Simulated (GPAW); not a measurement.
# Na K ELNES/XANES of NaYS2 (R-3m) from DFT

Aim: the near-edge shape at the Na K edge of NaYS2 (R-3m), and what the core hole does to it.

Calculated with GPAW 26.7.0; X-ray absorption from dipole matrix elements to empty bands, plane-wave PAW LDA.

### Step 1. Set-up

Symmetry: R-3m, No. 166, trigonal system. Conventional cell: a = 3.960 Å, b = 3.960 Å, c = 19.867 Å, α = 90.00°, β = 90.00°, γ = 120.00°. Nearest to Y lie 6 S at 2.74 Å. S has 3 Y at 2.74 Å and 3 Na at 2.91 Å nearest. Na has 6 S at 2.91 Å nearest. Farther neighbours and most contacts between anions are not listed.

Coordinates:

```cif
data_structure
_symmetry_space_group_name_H-M 'P 1'
_symmetry_Int_Tables_number 1
_cell_length_a 7.0060
_cell_length_b 7.0060
_cell_length_c 7.0060
_cell_angle_alpha 32.836
_cell_angle_beta 32.836
_cell_angle_gamma 32.836
_cell_volume 89.95
loop_
_atom_site_label
_atom_site_type_symbol
_atom_site_fract_x
_atom_site_fract_y
_atom_site_fract_z
_atom_site_occupancy
Y1 Y 0.50000 0.50000 0.50000 1
S2 S 0.75740 0.75740 0.75740 1
S3 S 0.24260 0.24260 0.24260 1
Na4 Na 0.00000 0.00000 0.00000 1
```

### Step 2. The field without a hole

The ground state comes first: it tells whether the system has a gap, which decides how the excited electron is treated.

scf.py reads:

```python
import numpy as np
from ase import Atoms
from ase.parallel import parprint, paropen
from gpaw import GPAW, PW, FermiDirac, Mixer, MixerDif, setup_paths
from gpaw.test import gen
setup_paths.insert(0, '.')
gen('Na', name='nch1s', xcname='LDA', corehole=(1, 0, 0), write_xml=True)
from gpaw.mpi import world
world.barrier()

atoms = Atoms('YS2Na',
    cell=[[1.9802, 1.143269, 6.62233333],
     [-1.9802, 1.143269, 6.62233333],
     [0, -2.28653801, 6.62233333]],
    scaled_positions=[[0.5, 0.5, 0.5],
     [0.7574, 0.7574, 0.7574],
     [0.2426, 0.2426, 0.2426],
     [0, 0, 0]],
    pbc=True)
atoms.calc = calc = GPAW(legacy_gpaw=True, mode=PW(500), xc='LDA', setups={3: 'nch1s'},
    kpts={'size': (7, 7, 7), 'gamma': True}, occupations=FermiDirac(0.05),
    charge=0, mixer=Mixer(0.1, 5, 50), maxiter=150,
    convergence={'density': 0.0001}, txt='scf.txt')
energy = atoms.get_potential_energy() + calc.get_reference_energy()
ef = calc.get_fermi_level()
out = dict(energy=energy, fermi=ef, forces=atoms.get_forces().tolist())
parprint(f'all-electron energy {energy:.4f} eV, Fermi level {ef:.4f} eV')
ev = np.array([[calc.get_eigenvalues(k, s) for k in range(len(calc.get_ibz_k_points()))] for s in range(calc.get_number_of_spins())])
out['homo'], out['lumo'], out['counts'] = ev[ev < ef].max(), ev[ev > ef].min(), sorted(set((ev < ef).sum((0, 2)).tolist()))
out['filled'] = (ev[:, 0] < ef).sum(1).tolist()
import json
with paropen('out.json', 'w') as f:
    json.dump(out, f)
```

The run is started by

```console
> OMP_NUM_THREADS=1 mpirun -n 4 gpaw python scf.py
```

Numbers of over 12 decimals in the logs are rounded to 6 here.

Log:

```text
Input parameters:
  convergence: {density: 0.0001}
  kpts: {gamma: True,
         size: (7, 7, 7)}
  maxiter: 150
  mixer: {backend: pulay,
          beta: 0.1,
          method: separate,
          nmaxold: 5,
          weight: 50}
  mode: {ecut: 500.0,
         name: pw}
  occupations: {fixmagmom: False,
                name: fermi-dirac,
                width: 0.05}
  setups: {3: nch1s}

Initialize ...

[... PAW data sets ...]

Reference energy: -118035.762854  # eV

Spin-paired calculation

[... convergence settings ...]
Symmetries present (total): 4
  [... symmetry matrices ...]

343 k-points: 7 x 7 x 7 Monkhorst-Pack grid
100 k-points in the irreducible part of the Brillouin zone
       k-points in crystal coordinates                weights
   0:     0.00000000    0.00000000    0.00000000          1/343
   1:     0.00000000    0.00000000    0.14285714          2/343
   2:     0.00000000    0.00000000    0.28571429          2/343
   3:     0.00000000    0.00000000    0.42857143          2/343
   4:     0.14285714   -0.14285714    0.00000000          2/343
   5:     0.14285714   -0.14285714    0.14285714          4/343
   6:     0.14285714   -0.14285714    0.28571429          4/343
   7:     0.14285714   -0.14285714    0.42857143          4/343
   8:     0.14285714    0.00000000   -0.42857143          4/343
   9:     0.14285714    0.00000000   -0.28571429          4/343
          ...
  99:     0.42857143    0.42857143    0.42857143          2/343

Wave functions: Plane wave expansion
  Cutoff energy: 500.000 eV
  Number of coefficients (min, max): 2270, 2298
  Pulay-stress correction: 0.000000 eV/Ang^3 (de/decut=0.000000)
  Using FFTW library
  Wavefunction extrapolation:
    Improved wavefunction reuse through dual PAW basis

Occupation numbers: Fermi-Dirac:
  width: 0.0500  # eV

Eigensolver
   Davidson(niter=2)

Densities:
  Coarse grid: 40*40*40 grid
  Fine grid: 80*80*80 grid
  Total Charge: 0.000000

Density mixing:
  Method: separate
  Backend: pulay
  Linear mixing parameter: 0.1
  old densities: 5
  Width of damping distribution: 1.1
  Damping of long wavelength oscillations: 50

[... Hamiltonian set-up ...]
Number of atoms: 4
Number of atomic orbitals: 28
Number of bands in calculation: 22
Number of valence electrons: 30
Bands to converge: occupied

... initialized

Initializing position-dependent things.

Density initialized from atomic densities
Creating initial wave functions:
  22 bands from LCAO basis set

       S

       Y

       S

       Na

Atomic positions and initial magnetic moments

Positions:
   0 Y      0.000000   -0.000000    9.933500    ( 0.0000,  0.0000,  0.0000)
   1 S      0.000000   -0.000000   15.047266    ( 0.0000,  0.0000,  0.0000)
   2 S     -0.000000   -0.000000    4.819734    ( 0.0000,  0.0000,  0.0000)
   3 Na     0.000000    0.000000    0.000000    ( 0.0000,  0.0000,  0.0000)

Unit cell:
           periodic     x           y           z      points  spacing
  1. axis:    yes    1.980200    1.143269    6.622333    40     0.0845
  2. axis:    yes   -1.980200    1.143269    6.622333    40     0.0845
  3. axis:    yes    0.000000   -2.286538    6.622333    40     0.0845

  Lengths:   7.005966   7.005966   7.005966
  Angles:   32.836241  32.836241  32.836241

Effective grid spacing dv^(1/3) = 0.1120

iter:   1   -24.418479
iter:   2   -24.127223   -1.73  -1.12
iter:   3   -23.726015   -1.57  -1.20
iter:   4   -23.717612   -2.64  -1.50
iter:   5   -23.726610c  -2.25  -1.58
iter:   6   -23.715425c  -3.05  -2.14
iter:   7   -23.712983c  -4.00  -2.44
iter:   8   -23.712195c  -4.39  -2.70
iter:   9   -23.712156c  -4.56  -3.04
iter:  10   -23.712009c  -4.97  -3.08
iter:  11   -23.712010c  -6.07  -3.75
iter:  12   -23.712009c  -6.86  -3.84
iter:  13   -23.712008c  -7.22  -4.07c
iter:  14   -23.712008c  -8.16c -4.29c

Converged after 14 iterations.

Dipole moment: (0.000000, -0.000000, 0.000000) |e|*Ang

Energy contributions relative to reference atoms: (reference = -118035.762854)

Kinetic:        +17.027886
Potential:      -18.724133
External:        +0.000000
XC:             -21.860410
Entropy (-ST):   -0.000000
Local:           -0.155351
SIC:             +0.000000
--------------------------
Free energy:    -23.712008
Extrapolated:   -23.712008

Showing only first 2 kpts
 Kpt  Band  Eigenvalues  Occupancy
  0    13      3.46782    2.00000
  0    14      3.46782    2.00000
  0    15      6.82455    0.00000
  0    16      6.82455    0.00000

  1    13      3.23066    2.00000
  1    14      3.35129    2.00000
  1    15      6.67439    0.00000
  1    16      7.22878    0.00000

Fermi level: 4.47664

Gap: 2.158 eV
Transition (v -> c):
  (s=0, k=0, n=14, [0.00, 0.00, 0.00]) -> (s=0, k=95, n=15, [0.43, 0.43, -0.14])
Direct/indirect transitions are different
Direct gap: 2.968 eV
Transition at: (s=0, k=95, n=14, [0.43, 0.43, -0.14])

Forces in eV/Ang:
  0 Y     0.00000    0.00000    0.00000
  1 S     0.00000   -0.00000    0.20339
  2 S     0.00000    0.00000   -0.20339
  3 Na    0.00000    0.00000    0.00000
Scalar-relativistic atomic LDA calculation for Na (Sodium, Z=11)
Core hole in 1s state (1s occupation: 2.0)
450 radial gridpoints.
|------------------------------------------------|
|------------------------------------------------|
[... the atom generator's iteration count ...]

Energy contributions:
-------------------------
Kinetic:     +161.500230
XC:           -13.538620
Potential:   -309.611169
-------------------------
Total:       -161.649559

state      eigenvalue         ekin         rmax
-----------------------------------------------
1s^2.0 :   -37.779015    55.931653        0.093
2s^2.0 :    -2.070044     6.803056        0.609
2p^6.0 :    -1.059325     5.944816        0.540
3s^1.0 :    -0.103607     0.361914        3.239
3p^0.0 :    -0.028429     0.162927        4.946
-----------------------------------------------
(units: Bohr and Hartree)

Generating PAW setup
Kinetic energy of the core from tauc = 125.663498
Cutoffs:
rc(s)=2.270
rc(p)=2.300
rc(d)=2.340
rc(vbar)=2.330
rc(comp)=2.230
rc(nct)=2.340

Kinetic energy of the core states: 125.469417
Charge: 0.0
Core electrons: 4.0
Valence electrons: 7.0
Pseudo-core charge: 0.145027
Shape function alpha=2.011
Pseudo-electron charge 1.893155
state    eigenvalue         norm
--------------------------------
3s(1) :    -0.103607     0.998378
*s    :     0.896393
2p(6) :    -1.059325     0.124958
3p(0) :    -0.028429     0.994890
*d    :     0.000000
--------------------------------

Diagonalizing with gridspacing h=0.050

state   all-electron     PAW
-------------------------------
3s:      -0.103607    -0.103618
2p:      -1.059325    -1.059594
*d:                    0.024976
*f:                    0.060628
-------------------------------
all-electron energy -118059.4749 eV, Fermi level 4.4766 eV
```

The job ended after 55 s (4 MPI ranks of Arm Neoverse V2, shared host; peak memory 0.29 GiB; 3.6 min of CPU time).

The mesh shows a gap of 2.16 eV, so the hole is first treated in a charged cell, without the excited electron.

### Step 3. Spectrum without a core hole, Na atom 4

Without a hole the spectrum is the empty density of states of the right symmetry on the absorber, weighted by matrix elements. It needs only the small cell and serves as the baseline. The data set with a hole of occupation 0 only carries the core orbital.

The absorber has 6 S at 2.91 Å (octahedral, site symmetry -3m).

xas.py reads:

```python
import numpy as np
from ase import Atoms
from ase.parallel import parprint, paropen
from gpaw import GPAW, PW, FermiDirac, Mixer, MixerDif, setup_paths
from gpaw.test import gen
setup_paths.insert(0, '.')
gen('Na', name='nch1s', xcname='LDA', corehole=(1, 0, 0), write_xml=True)
from gpaw.mpi import world
world.barrier()

atoms = Atoms('YS2Na',
    cell=[[1.9802, 1.143269, 6.62233333],
     [-1.9802, 1.143269, 6.62233333],
     [0, -2.28653801, 6.62233333]],
    scaled_positions=[[0.5, 0.5, 0.5],
     [0.7574, 0.7574, 0.7574],
     [0.2426, 0.2426, 0.2426],
     [0, 0, 0]],
    pbc=True)
atoms.calc = calc = GPAW(legacy_gpaw=True, mode=PW(500), xc='LDA', setups={3: 'nch1s'},
    kpts={'size': (7, 7, 7), 'gamma': True}, occupations=FermiDirac(0.02),
    charge=0, mixer=Mixer(0.1, 5, 50), maxiter=150,
    convergence={'density': 0.0001}, txt='scf.txt')
energy = atoms.get_potential_energy() + calc.get_reference_energy()
ef = calc.get_fermi_level()
out = dict(energy=energy, fermi=ef, forces=atoms.get_forces().tolist())
parprint(f'all-electron energy {energy:.4f} eV, Fermi level {ef:.4f} eV')
ev = np.array([[calc.get_eigenvalues(k, s) for k in range(len(calc.get_ibz_k_points()))] for s in range(calc.get_number_of_spins())])
out['homo'], out['lumo'], out['counts'] = ev[ev < ef].max(), ev[ev > ef].min(), sorted(set((ev < ef).sum((0, 2)).tolist()))
out['filled'] = (ev[:, 0] < ef).sum(1).tolist()

from ase.units import Ha
from gpaw.xas import dipole_matrix_elements
nb = int(calc.get_number_of_electrons() / 2) + 62
top, nb = nb, nb + 8 + nb // 12
nscf = calc.fixed_density(kpts={'size': (7, 7, 7), 'gamma': True}, nbands=nb,
    convergence={'bands': top, 'eigenstates': 1e-5}, maxiter=60, txt='nscf.txt')
cell = atoms.cell.array
ops = [cell.T @ U.T @ np.linalg.inv(cell.T) for U in nscf.wfs.kd.symmetry.op_scc]
filled = [15]  # bands filled in the ground state, by spin
E = np.arange(-25, 34, 0.1)
fwhm = np.interp(E, [4, 25], [0.9, 3.5])
Y, X, zero, highest = 0, 0, 1e9, 1e9
for spin in range(nscf.get_number_of_spins()):
    wfs = nscf.wfs
    A = dipole_matrix_elements(wfs.setups[3])
    eps = np.zeros((wfs.kd.nibzkpts, nb))
    d = np.zeros((3, A.shape[1], wfs.kd.nibzkpts, nb), complex)
    for kpt in wfs.kpt_u:
        if kpt.s == spin and 3 in kpt.P_ani:
            eps[kpt.k] = kpt.eps_n * Ha
            d[:, :, kpt.k] = (kpt.weight * wfs.nspins / 2) ** 0.5 * np.inner(A, kpt.P_ani[3])
    world.sum(eps)
    world.sum(d)
    T = np.einsum('amkn,bmkn->abkn', d, d.conj()).real
    T = sum(np.einsum('ai,ijkn,bj->abkn', R, T, R) for R in ops) / len(ops)
    empty = np.ones_like(eps, bool) & (np.arange(nb) >= filled[spin])
    zero, highest = min(zero, eps[empty].min()), min(highest, eps[:, top - 1].min())
    lines = [(eps, T, empty)] if spin == 0 else lines + [(eps, T, empty)]
for eps, T, empty in lines:
    f = np.einsum('aakn->akn', T).reshape(3, -1)
    x = eps.ravel() - zero
    w = np.interp(x, E, fwhm) / 2.35482
    g = np.exp(-0.5 * ((E[:, None] - x) / w) ** 2) / (w * (2 * np.pi) ** 0.5)
    Y = Y + (f * empty.ravel()) @ g.T
    X = X + (f * ~empty.ravel()) @ g.T
out.update(E=E.round(2).tolist(), xas=Y.tolist(), xes=X.tolist(), zero=zero, valid=highest - zero, nk=len(eps), nb=nb)
for i in range(0, len(E), 10):
    parprint(f'{E[i]:7.2f}', *(f'{v:10.3e}' for v in Y[:, i]))
import json
with paropen('out.json', 'w') as f:
    json.dump(out, f)
```

The run is started by

```console
> OMP_NUM_THREADS=1 mpirun -n 4 gpaw python xas.py
```

Log:

```text
Input parameters:
  convergence: {density: 0.0001}
  kpts: {gamma: True,
         size: (7, 7, 7)}
  maxiter: 150
  mixer: {backend: pulay,
          beta: 0.1,
          method: separate,
          nmaxold: 5,
          weight: 50}
  mode: {ecut: 500.0,
         name: pw}
  occupations: {fixmagmom: False,
                name: fermi-dirac,
                width: 0.02}
  setups: {3: nch1s}

Initialize ...

[...]
*d    :     0.000000
--------------------------------

Diagonalizing with gridspacing h=0.050

state   all-electron     PAW
-------------------------------
3s:      -0.103607    -0.103618
2p:      -1.059325    -1.059594
*d:                    0.024976
*f:                    0.060628
-------------------------------
all-electron energy -118059.4749 eV, Fermi level 4.1772 eV
[...]
32.00  8.274e-06  8.274e-06  7.211e-06
  33.00  8.084e-06  8.084e-06  6.956e-06
[key lines of the parts left out:]
Converged after 14 iterations.
Dipole moment: (0.000000, -0.000000, -0.000000) |e|*Ang
Free energy:    -23.712008
Fermi level: 4.17715
```

Elapsed: 3.2 min, on 4 MPI ranks; peak memory 0.51 GiB; 13 min of CPU time.

The Na K spectrum, Na atom 4, no core hole (energy from the lowest empty level; intensity scaled to a mean of 1 over the first 20 eV; polarised curves are means over the symmetry-equivalent atoms):

```tsv
E (eV)	isotropic	ε ⊥ c	ε ∥ c
-2.0	0.00	0.00	0.00
-1.0	0.00	0.00	0.00
0.0	0.00	0.00	0.00
1.0	0.03	0.03	0.01
2.0	0.12	0.16	0.04
3.0	0.44	0.37	0.59
4.0	1.00	1.04	0.93
5.0	1.06	1.12	0.94
6.0	1.14	1.20	1.04
7.0	1.35	1.33	1.40
8.0	1.44	1.32	1.68
9.0	1.44	1.30	1.71
10.0	1.16	1.16	1.16
11.0	1.18	1.28	0.98
12.0	1.33	1.41	1.19
13.0	1.19	1.21	1.17
14.0	1.07	1.13	0.97
15.0	1.04	1.16	0.78
16.0	1.08	1.15	0.94
17.0	1.13	1.08	1.22
18.0	1.09	0.94	1.40
19.0	1.09	0.91	1.44
20.0	1.11	1.01	1.31
21.0	1.04	1.05	1.03
22.0	0.89	0.95	0.78
23.0	0.80	0.85	0.71
24.0	0.81	0.82	0.79
25.0	0.86	0.85	0.88
26.0	0.86	0.85	0.86
27.0	0.79	0.82	0.74
28.0	0.72	0.77	0.62
29.0	0.69	0.76	0.56
30.0	0.71	0.76	0.59
31.0	0.72	0.76	0.64
32.0	0.71	0.74	0.65
```

Main maxima below 24 eV (height): 4.8 eV (1.06), 8.6 eV (1.47), 12.0 eV (1.33), 17.0 eV (1.13) and 19.9 eV (1.11). A K edge sees empty p states on the absorber.

The same matrix elements for filled bands give the Na K emission of Na atom 4 (ground-state approximation; energy from the lowest empty level, largest value 1):

```tsv
E (eV)	emission
-24.00	0.49
-23.25	0.01
-22.50	0.00
-21.75	0.00
-21.00	0.00
-20.25	0.00
-19.50	0.00
-18.75	0.00
-18.00	0.00
-17.25	0.00
-16.50	0.00
-15.75	0.00
-15.00	0.00
-14.25	0.00
-13.50	0.00
-12.75	0.00
-12.00	0.00
-11.25	0.00
-10.50	0.00
-9.75	0.00
-9.00	0.00
-8.25	0.00
-7.50	0.00
-6.75	0.00
-6.00	0.00
-5.25	0.00
-4.50	0.00
-3.75	0.00
-3.00	0.00
-2.25	0.00
-1.50	0.00
-0.75	0.00
0.00	0.00
0.75	0.00
1.50	0.00
2.25	0.00
3.00	0.00
```

Emission maxima: -24.4 eV (1.00).

### Step 4. Supercell without a hole, the energy reference

The photon energy needs a difference of total energies, so the cell and mesh of the coming hole run are first run without a hole.

scf.py, as its differences from that of step 2:

```diff
@@ -10,13 +10,21 @@
 
-atoms = Atoms('YS2Na',
-    cell=[[1.9802, 1.143269, 6.62233333],
-     [-1.9802, 1.143269, 6.62233333],
-     [0, -2.28653801, 6.62233333]],
-    scaled_positions=[[0.5, 0.5, 0.5],
-     [0.7574, 0.7574, 0.7574],
-     [0.2426, 0.2426, 0.2426],
-     [0, 0, 0]],
+atoms = Atoms('Y3S6Na3',
+    cell=[[0, 6.85961402, 0],
+     [5.9406, 3.42980701, 0],
+     [-1.9802, -1.143269, -6.62233333]],
+    scaled_positions=[[0, 0.5, 0.5],
+     [0.33333333, 0.83333333, 0.5],
+     [0.66666667, 0.16666667, 0.5],
+     [0, 0.2426, 0.7278],
+     [0.33333333, 0.57593333, 0.7278],
+     [0.66666667, 0.90926667, 0.7278],
+     [0, 0.7574, 0.2722],
+     [0.33333333, 0.09073333, 0.2722],
+     [0.66666667, 0.42406667, 0.2722],
+     [0, 0, 0],
+     [0.33333333, 0.33333333, 0],
+     [0.66666667, 0.66666667, 0]],
     pbc=True)
-atoms.calc = calc = GPAW(legacy_gpaw=True, mode=PW(500), xc='LDA', setups={3: 'nch1s'},
-    kpts={'size': (7, 7, 7), 'gamma': True}, occupations=FermiDirac(0.05),
+atoms.calc = calc = GPAW(legacy_gpaw=True, mode=PW(500), xc='LDA', setups={9: 'nch1s'},
+    kpts={'size': (3, 3, 3), 'gamma': True}, occupations=FermiDirac(0.02),
     charge=0, mixer=Mixer(0.1, 5, 50), maxiter=150,
```

The run is started by

```console
> OMP_NUM_THREADS=1 mpirun -n 4 gpaw python scf.py
```

Log:

```text
Input parameters:
  convergence: {density: 0.0001}
  kpts: {gamma: True,
         size: (3, 3, 3)}
  maxiter: 150
  mixer: {backend: pulay,
          beta: 0.1,
          method: separate,
          nmaxold: 5,
          weight: 50}
  mode: {ecut: 500.0,
         name: pw}
  occupations: {fixmagmom: False,
                name: fermi-dirac,
                width: 0.02}
  setups: {9: nch1s}

Initialize ...

[...]
3s(1) :    -0.103607     0.998378
*s    :     0.896393
2p(6) :    -1.059325     0.124958
3p(0) :    -0.028429     0.994890
*d    :     0.000000
--------------------------------

Diagonalizing with gridspacing h=0.050

state   all-electron     PAW
-------------------------------
3s:      -0.103607    -0.103618
2p:      -1.059325    -1.059594
*d:                    0.024976
*f:                    0.060628
-------------------------------
all-electron energy -354178.4254 eV, Fermi level 4.2955 eV
[key lines of the parts left out:]
Converged after 15 iterations.
Dipole moment: (0.000000, 0.000000, -0.000000) |e|*Ang
Free energy:    -71.136808
Fermi level: 4.29553
```

Wall time 37 s (4 MPI ranks); peak memory 0.33 GiB.

Reference energy: -354178.425 eV with the cores included.

(Part 1 of 2 ends here.)

[Banner, clock and machine lines of the logs are left out without a mark of their own.]

[Logs are printed without paths, hosts, clocks, repeated set-up lines and the standing remarks that a program may print on its own settings, such as how far it seeks lower states.]

[Hosts, paths, dates, database ids (printed as entryN), source tags and the programs' standing remarks are cut or masked in the printed files.]

[Lists of maxima count a maximum above −3 eV only where it reaches 4 % of the highest in the window and stands out from its surroundings by 2 % of it (1.5 % where it reaches 55 %); shoulders and weaker maxima are passed over, and of the rest the first, up to two pre-edge ones and the few strongest are named.]
